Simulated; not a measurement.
**Rb2H2SO (model structure): second-harmonic generation and kin**

How strongly does Rb2H2SO (model structure) double the frequency of light? The cell was made here by substitution or stacking, whether or not such a phase is known. It was built so: 1 of the 2 S atoms of the cell replaced by O in the P2_1/m structure of RbHS.

Program: an electronic-structure code. Level of theory: DFT, PBE, plane-wave PAW, default files, scalar-relativistic, independent-particle optical response without local fields. Results are calculated unless marked as measured.

Report form: the programs' logs are mostly left out.

**1. Set-up**

It takes space group Pm (No. 6, monoclinic). Conventional cell: a = 4.359 Å, b = 4.892 Å, c = 6.560 Å, α = 90.00°, β = 101.59°, γ = 90.00°. Nearest to Rb lie 3 H at 2.94 Å and 2 O at 3.24 to 3.32 Å and 4 S at 3.25 to 3.31 Å. Nearest to Rb lie 3 H at 2.94 Å and 2 S at 3.24 to 3.32 Å and 4 O at 3.25 to 3.31 Å. Nearest to S lie 3 H at 1.28 to 3.34 Å and 6 Rb at 3.24 to 3.32 Å. O has 3 H at 1.28 to 3.34 Å and 6 Rb at 3.24 to 3.32 Å nearest. H has 1 O at 1.28 Å and 2 H at 2.83 Å and 3 Rb at 2.94 Å nearest. Nearest to H lie 1 S at 1.28 Å and 2 H at 2.83 Å and 3 Rb at 2.94 Å. 1 of the 2 S atoms of the cell replaced by O in the P2_1/m structure of RbHS. Farther neighbours and most contacts between anions are not listed.

**2. Relaxation**

Spectra hang on bond lengths, so the cell is first brought to its minimum.

This step: DFT, PBE, plane-wave PAW, default files, scalar-relativistic, relaxation.

Input file input.yaml:

```yaml
crystal:
  lattice:
    - [4.35860149, 0.0, 0.0]
    - [0.0, 4.89158131, 0.0]
    - [-1.31776073, 0.0, 6.42598498]
  atoms:
    - { symbol: Rb, position: [0.76906979, 0.75, 0.23841733] }
    - { symbol: Rb, position: [0.23093021, 0.25, 0.76158267] }
    - { symbol: S, position: [0.26510864, 0.25, 0.25988824] }
    - { symbol: O, position: [0.73489136, 0.75, 0.74011176] }
    - { symbol: H, position: [0.47894254, 0.75, 0.605535] }
    - { symbol: H, position: [0.52105746, 0.25, 0.394465] }
kpoints:
  mp_grid: { grid: [5, 5, 4] }
scf:
  occupations: { method: fermi_dirac, width: 0.05 }
hamiltonian:
  xc: pbe
  pseudopotentials: { kind: paw }
output:
  forces: true
  stress: true
relax:
  f_tol: 0.02
  max_steps: 50
  cell: {}
```

The run is started by

```bash
$ dft run input.yaml --threads 2 --pin off --max-ram 5120MiB --backend cpu --events-out ev --progress --plain --runs-dir out
```

Elapsed: 84 s, on 2 threads of Intel Xeon Platinum 8488C (Sapphire Rapids), shared host; peak memory 0.46 GiB.

The steps of the relaxation (22 of 29):

| step | energy less that of the first step (eV) | largest force component (eV/Å) | pressure (GPa) | volume (Å³) |
| --- | --- | --- | --- | --- |
| 1 | 0.0000 | 3.9713 | -0.98 | 137.00 |
| 2 | -1.1056 | 2.3232 | -0.74 | 139.21 |
| 4 | -1.2690 | 1.5633 | -0.45 | 138.11 |
| 5 | -1.3561 | 0.5588 | 0.27 | 137.70 |
| 6 | -1.4003 | 0.3921 | 0.18 | 139.35 |
| 8 | -1.4226 | 0.5047 | 0.34 | 140.72 |
| 9 | -1.4314 | 0.2708 | 0.05 | 143.18 |
| 10 | -1.4356 | 0.0638 | 0.03 | 143.43 |
| 12 | -1.4344 | 0.2069 | -0.14 | 144.31 |
| 13 | -1.4359 | 0.0220 | 0.02 | 143.54 |
| 14 | -1.4361 | 0.0614 | 0.03 | 143.44 |
| 16 | -1.4364 | 0.0082 | -0.02 | 143.41 |
| 17 | -1.4367 | 0.0967 | -0.03 | 143.05 |
| 18 | -1.4368 | 0.0366 | -0.02 | 143.04 |
| 20 | -1.4370 | 0.0305 | -0.01 | 142.85 |
| 21 | -1.4370 | 0.0039 | 0.00 | 142.87 |
| 22* | -1.4471 | 0.0114 | 0.10 | 142.87 |
| 24 | -1.4483 | 0.0628 | -0.03 | 143.96 |
| 25 | -1.4491 | 0.0030 | 0.01 | 143.94 |
| 26 | -1.4491 | 0.0494 | 0.00 | 144.13 |
| 28 | -1.4491 | 0.0063 | 0.00 | 144.22 |
| 29* | -1.4504 | 0.0047 | 0.00 | 144.22 |

Relaxation steps marked * repeat the geometry before them on a plane-wave basis chosen anew for their cell, so energy and pressure can jump there. Other such steps can lie between the rows shown. Relaxation steps 3, 7, 12, 15 were tried and not accepted.

The run keeps the 2 symmetry operations that it works with, so distortions that break them were not tested.

| cell as run | before | after | change |
| --- | --- | --- | --- |
| a (Å) | 4.359 | 4.376 | +0.4 % |
| b (Å) | 4.892 | 4.659 | -4.8 % |
| c (Å) | 6.560 | 7.167 | +9.3 % |
| β (°) | 101.59 | 99.28 | -2.3 % |
| volume (Å³/atom) | 22.83 | 24.04 | +5.3 % |

The atoms that moved most (Å, as changes of fractional coordinates times the final cell):

| atom | dx | dy | dz | length |
| --- | --- | --- | --- | --- |
| Rb1 | -0.015 | 0.000 | -0.625 | 0.625 |
| H5 | 0.509 | 0.000 | 0.277 | 0.580 |
| O4 | -0.232 | 0.000 | 0.261 | 0.349 |
| Rb2 | -0.341 | 0.000 | -0.069 | 0.348 |
| S3 | -0.030 | 0.000 | 0.160 | 0.163 |
| H6 | 0.109 | 0.000 | -0.004 | 0.109 |

The relaxed structure:

```xyz
6
Lattice="4.3758 0.0000 0.0543 0.0000 4.6590 0.0000 -1.2430 0.0000 7.0587" Properties=species:S:1:pos:R:3 pbc="T T T"
Rb    3.0539    3.4943    1.0997
Rb   -0.2775    1.1648    5.3192
S     0.8073    1.1648    2.0089
O     2.0636    3.4943    5.5251
H     1.8526    3.4943    4.5772
H     1.8987    1.1648    2.8088
```

The relaxation ends with a largest force component of 0.0047 eV/Å and a pressure of 0.00 GPa.

**3. Ground state and bands**

First the ground state: is it a metal or has it a gap?

This step: DFT, PBE, plane-wave PAW, default files, scalar-relativistic, ground state.

Input file input.yaml:

```yaml
crystal:
  lattice:
    - [4.3758404219, 0.0, 0.0542500278]
    - [0.0, 4.6590477411, 0.0]
    - [-1.2429906284, 0.0, 7.0586970105]
  atoms:
    - { symbol: Rb, position: [0.7405335979, 0.75, 0.1501050709] }
    - { symbol: Rb, position: [0.1503171524, 0.25, 0.7524112427] }
    - { symbol: S, position: [0.2647563218, 0.25, 0.2825680424] }
    - { symbol: O, position: [0.6924222762, 0.75, 0.7774106126] }
    - { symbol: H, position: [0.6062341948, 0.75, 0.643783667] }
    - { symbol: H, position: [0.5457364568, 0.25, 0.3937213644] }
kpoints:
  mp_grid: { grid: [5, 5, 3] }
  band_path:
    path:
      - [[0.0, 0.0, 0.0], [0.0, 0.0, 0.5], [-0.46281359, 0.0, 0.62219126], [-0.5, 0.0, 0.5], [-0.5, 0.5, 0.5], [-0.53718641, 0.5, 0.37780874], [-0.5, 0.5, 0.0], [-0.5, 0.0, 0.0], [-0.53718641, 0.0, 0.37780874]]
      - [[-0.46281359, 0.5, 0.62219126], [0.0, 0.5, 0.5], [0.0, 0.5, 0.0]]
      - [[0.0, 0.0, 0.5], [0.0, 0.5, 0.5]]
    npoints: 6
scf:
  occupations: { method: fermi_dirac, width: 0.05 }
  n_extra_bands: 10
hamiltonian:
  xc: pbe
  pseudopotentials: { kind: paw }
output:
  forces: true
  stress: true
  populations: true
  write_bands: true
```

Wall time 6.6 s (2 threads); peak memory 0.49 GiB.

Numbers from this step:

- free energy: -8039.5099 eV
- Fermi energy: 3.320 eV
- gap by band count: 2.908 eV
- electrons: 32
- symmetry operations: 2
- pressure: 0.004606 GPa
- gap on the k-mesh: 2.908 eV
- volume: 144.2 Å³
- gap on the path: 2.908 eV
- least direct gap on the path: 2.908 eV

There is a gap, 2.91 eV on the path. The cell is left with a pressure of 0.0 GPa after its relaxation.

**4. Spectrum**

With the density converged, the vertical transitions are summed over the zone.

This step: DFT, PBE, plane-wave PAW, default files, scalar-relativistic, independent-particle optical response without local fields.

input.yaml, the sections that differ from step 3:

```yaml
kpoints:
  mp_grid: { grid: [5, 5, 3] }
scf:
  occupations: { method: fixed }
output:
  optics:
    e_range: [0, 20]
    de: 0.05
    sigma: 0.1
    nscf_kmesh: { grid: [6, 6, 4] }
    bands: auto
# crystal, hamiltonian: as in step 3
```

Run time: 1.8 min. Hardware: 2 threads; peak memory 1.6 GiB.

Read-outs, printed or worked out from the files:

| Property | Result |
| --- | --- |
| electronic dielectric constant ε∞, mean over x, y and z (by symmetry where fewer were run) | 2.775 |
| absorption onset, first axis (α over 10⁴ cm⁻¹, or the direct gap if that lies higher) | 3.069 eV |
| main peak of Im epsilon, first axis | 8.537 eV |
| photocurrent from vertical transitions in a film 500 nm thick on a perfect mirror (two passes), AM1.5G, no front reflection, all carriers collected | 1.945 mA/cm² |
| least direct gap on the mesh | 2.908 eV |
| bands summed | 81 |
| spectra valid up to | 30.20 eV |
| program's estimate of the k-sum error in Im epsilon | 0.12 % |
| electrons in the f-sum | 26.18 |

The Im ε has structure finer than the step of the table below, so its rows give means over 0.5 eV, whole bins alone (the curve runs from 0 to 20 eV). Peaks (eV: height): E ∥ x 5.15: 2.87, 8.55: 4.48, 15.40: 2.19, 18.10: 1.94; E ∥ y 5.40: 2.33, 6.30: 2.90, 9.65: 2.12, 15.45: 1.83, 18.80: 2.27, 19.75: 2.04; E ∥ z 6.35: 2.96, 8.50: 3.52, 15.35: 2.17, 16.70: 1.85, 17.85: 1.88.

The Im ε by photon energy; means over each step:

| photon energy (eV) | E ∥ x | E ∥ y | E ∥ z |
| --- | --- | --- | --- |
| 2.5 | 3.4e-5 | 6.9e-6 | 0 |
| 3.0 | 0.0849 | 0.205 | 0.0107 |
| 3.5 | 0.394 | 0.612 | 0.236 |
| 4.0 | 0.581 | 0.697 | 0.410 |
| 4.5 | 1.06 | 1.00 | 0.594 |
| 5.0 | 2.29 | 1.44 | 0.914 |
| 5.5 | 1.60 | 2.21 | 1.27 |
| 6.0 | 1.30 | 2.20 | 2.71 |
| 6.5 | 1.24 | 2.46 | 2.46 |
| 7.0 | 1.49 | 1.13 | 1.72 |
| 7.5 | 2.39 | 1.29 | 2.07 |
| 8.0 | 2.86 | 1.74 | 2.55 |
| 8.5 | 4.05 | 1.91 | 3.15 |
| 9.0 | 2.82 | 1.90 | 2.77 |
| 9.5 | 2.00 | 2.01 | 1.30 |
| 10.0 | 1.51 | 1.41 | 1.23 |
| 10.5 | 0.946 | 1.17 | 1.25 |
| 11.0 | 1.20 | 1.16 | 0.958 |
| 11.5 | 0.961 | 1.04 | 0.884 |
| 12.0 | 0.807 | 1.15 | 0.820 |
| 12.5 | 0.936 | 1.03 | 0.962 |
| 13.0 | 0.711 | 0.989 | 1.09 |
| 13.5 | 0.621 | 1.08 | 1.16 |
| 14.0 | 0.892 | 1.12 | 1.27 |
| 14.5 | 0.805 | 0.990 | 1.49 |
| 15.0 | 1.23 | 0.986 | 1.68 |
| 15.5 | 1.71 | 1.54 | 1.89 |
| 16.0 | 0.908 | 0.926 | 1.17 |
| 16.5 | 1.30 | 1.36 | 1.61 |
| 17.0 | 1.60 | 1.53 | 1.50 |
| 17.5 | 1.58 | 1.48 | 1.52 |
| 18.0 | 1.84 | 1.79 | 1.73 |
| 18.5 | 1.81 | 1.91 | 1.63 |
| 19.0 | 1.64 | 2.11 | 1.68 |
| 19.5 | 1.40 | 1.82 | 1.69 |

**5. Second-order susceptibility**

The static χ(2) follows from first-order wave functions by the 2n+1 theorem, local fields included.

This step: DFT, PBE, plane-wave PAW, default files, scalar-relativistic, static second-order response by perturbation theory.

Changes to input.yaml since step 4:

```diff
@@ -19,8 +19,3 @@
   pseudopotentials: { kind: paw }
-output:
-  optics:
-    e_range: [0, 20]
-    de: 0.05
-    sigma: 0.1
-    nscf_kmesh: { grid: [6, 6, 4] }
-    bands: auto
+dielectric:
+  raman: true
```

Wall time 2.4 min (2 threads); peak memory 1.1 GiB; 4.8 min of CPU time.

Numbers from this step:

```
largest chi(2) component at low energy : 3.934 pm/V
```

Static second-order susceptibility. Chi2, by row:

| component | χ(2) (pm/V) | d (pm/V) |
| --- | --- | --- |
| xxx | 3.93 | 1.97 |
| xxz | 0.84 | 0.42 |
| xyy | -2.36 | -1.18 |
| xzz | 0.56 | 0.28 |
| yyz | 1.21 | 0.6 |
| zzz | -2.84 | -1.42 |

**6. Outcome**

```yaml
gap_on_the_path: 2.91 eV
least_direct_gap_on_the_path: 2.91 eV
electronic_dielectric_constant_eps_infinity_mean_over_x_y_and_z_by_symmetry_where_fewer_were_run_independent_particles: 2.77
absorption_onset_first_axis_alpha_over_1e4_cm_minus1_or_the_direct_gap_if_that_lies_higher: 3.07 eV
main_peak_of_im_epsilon_first_axis: 8.54 eV
photocurrent_from_vertical_transitions_in_a_film_500_nm_thick_on_a_perfect_mirror_two_passes_am1p5g_no_front_reflection_all_carriers_collected: 1.94 mA/cm²
largest_chi_2_component_at_low_energy_second_order_susceptibility: 3.93 pm/V
```

What this shows: The largest component at low energy is 3.93 pm/V. In the base spectrum excitons and phonon-assisted transitions are missing, and so are local fields; PBE gaps are as a rule too small, which pulls the onset down and ε∞ up. In the base run ε includes the program's bounded estimate of what the bands above those summed add.

[Logs are printed without paths, hosts, clocks, repeated set-up lines and the standing remarks that a program may print on its own settings, such as how far it seeks lower states.]

[Hosts, paths, dates, database ids (printed as entryN), source tags and the programs' standing remarks are cut or masked in the printed files.]
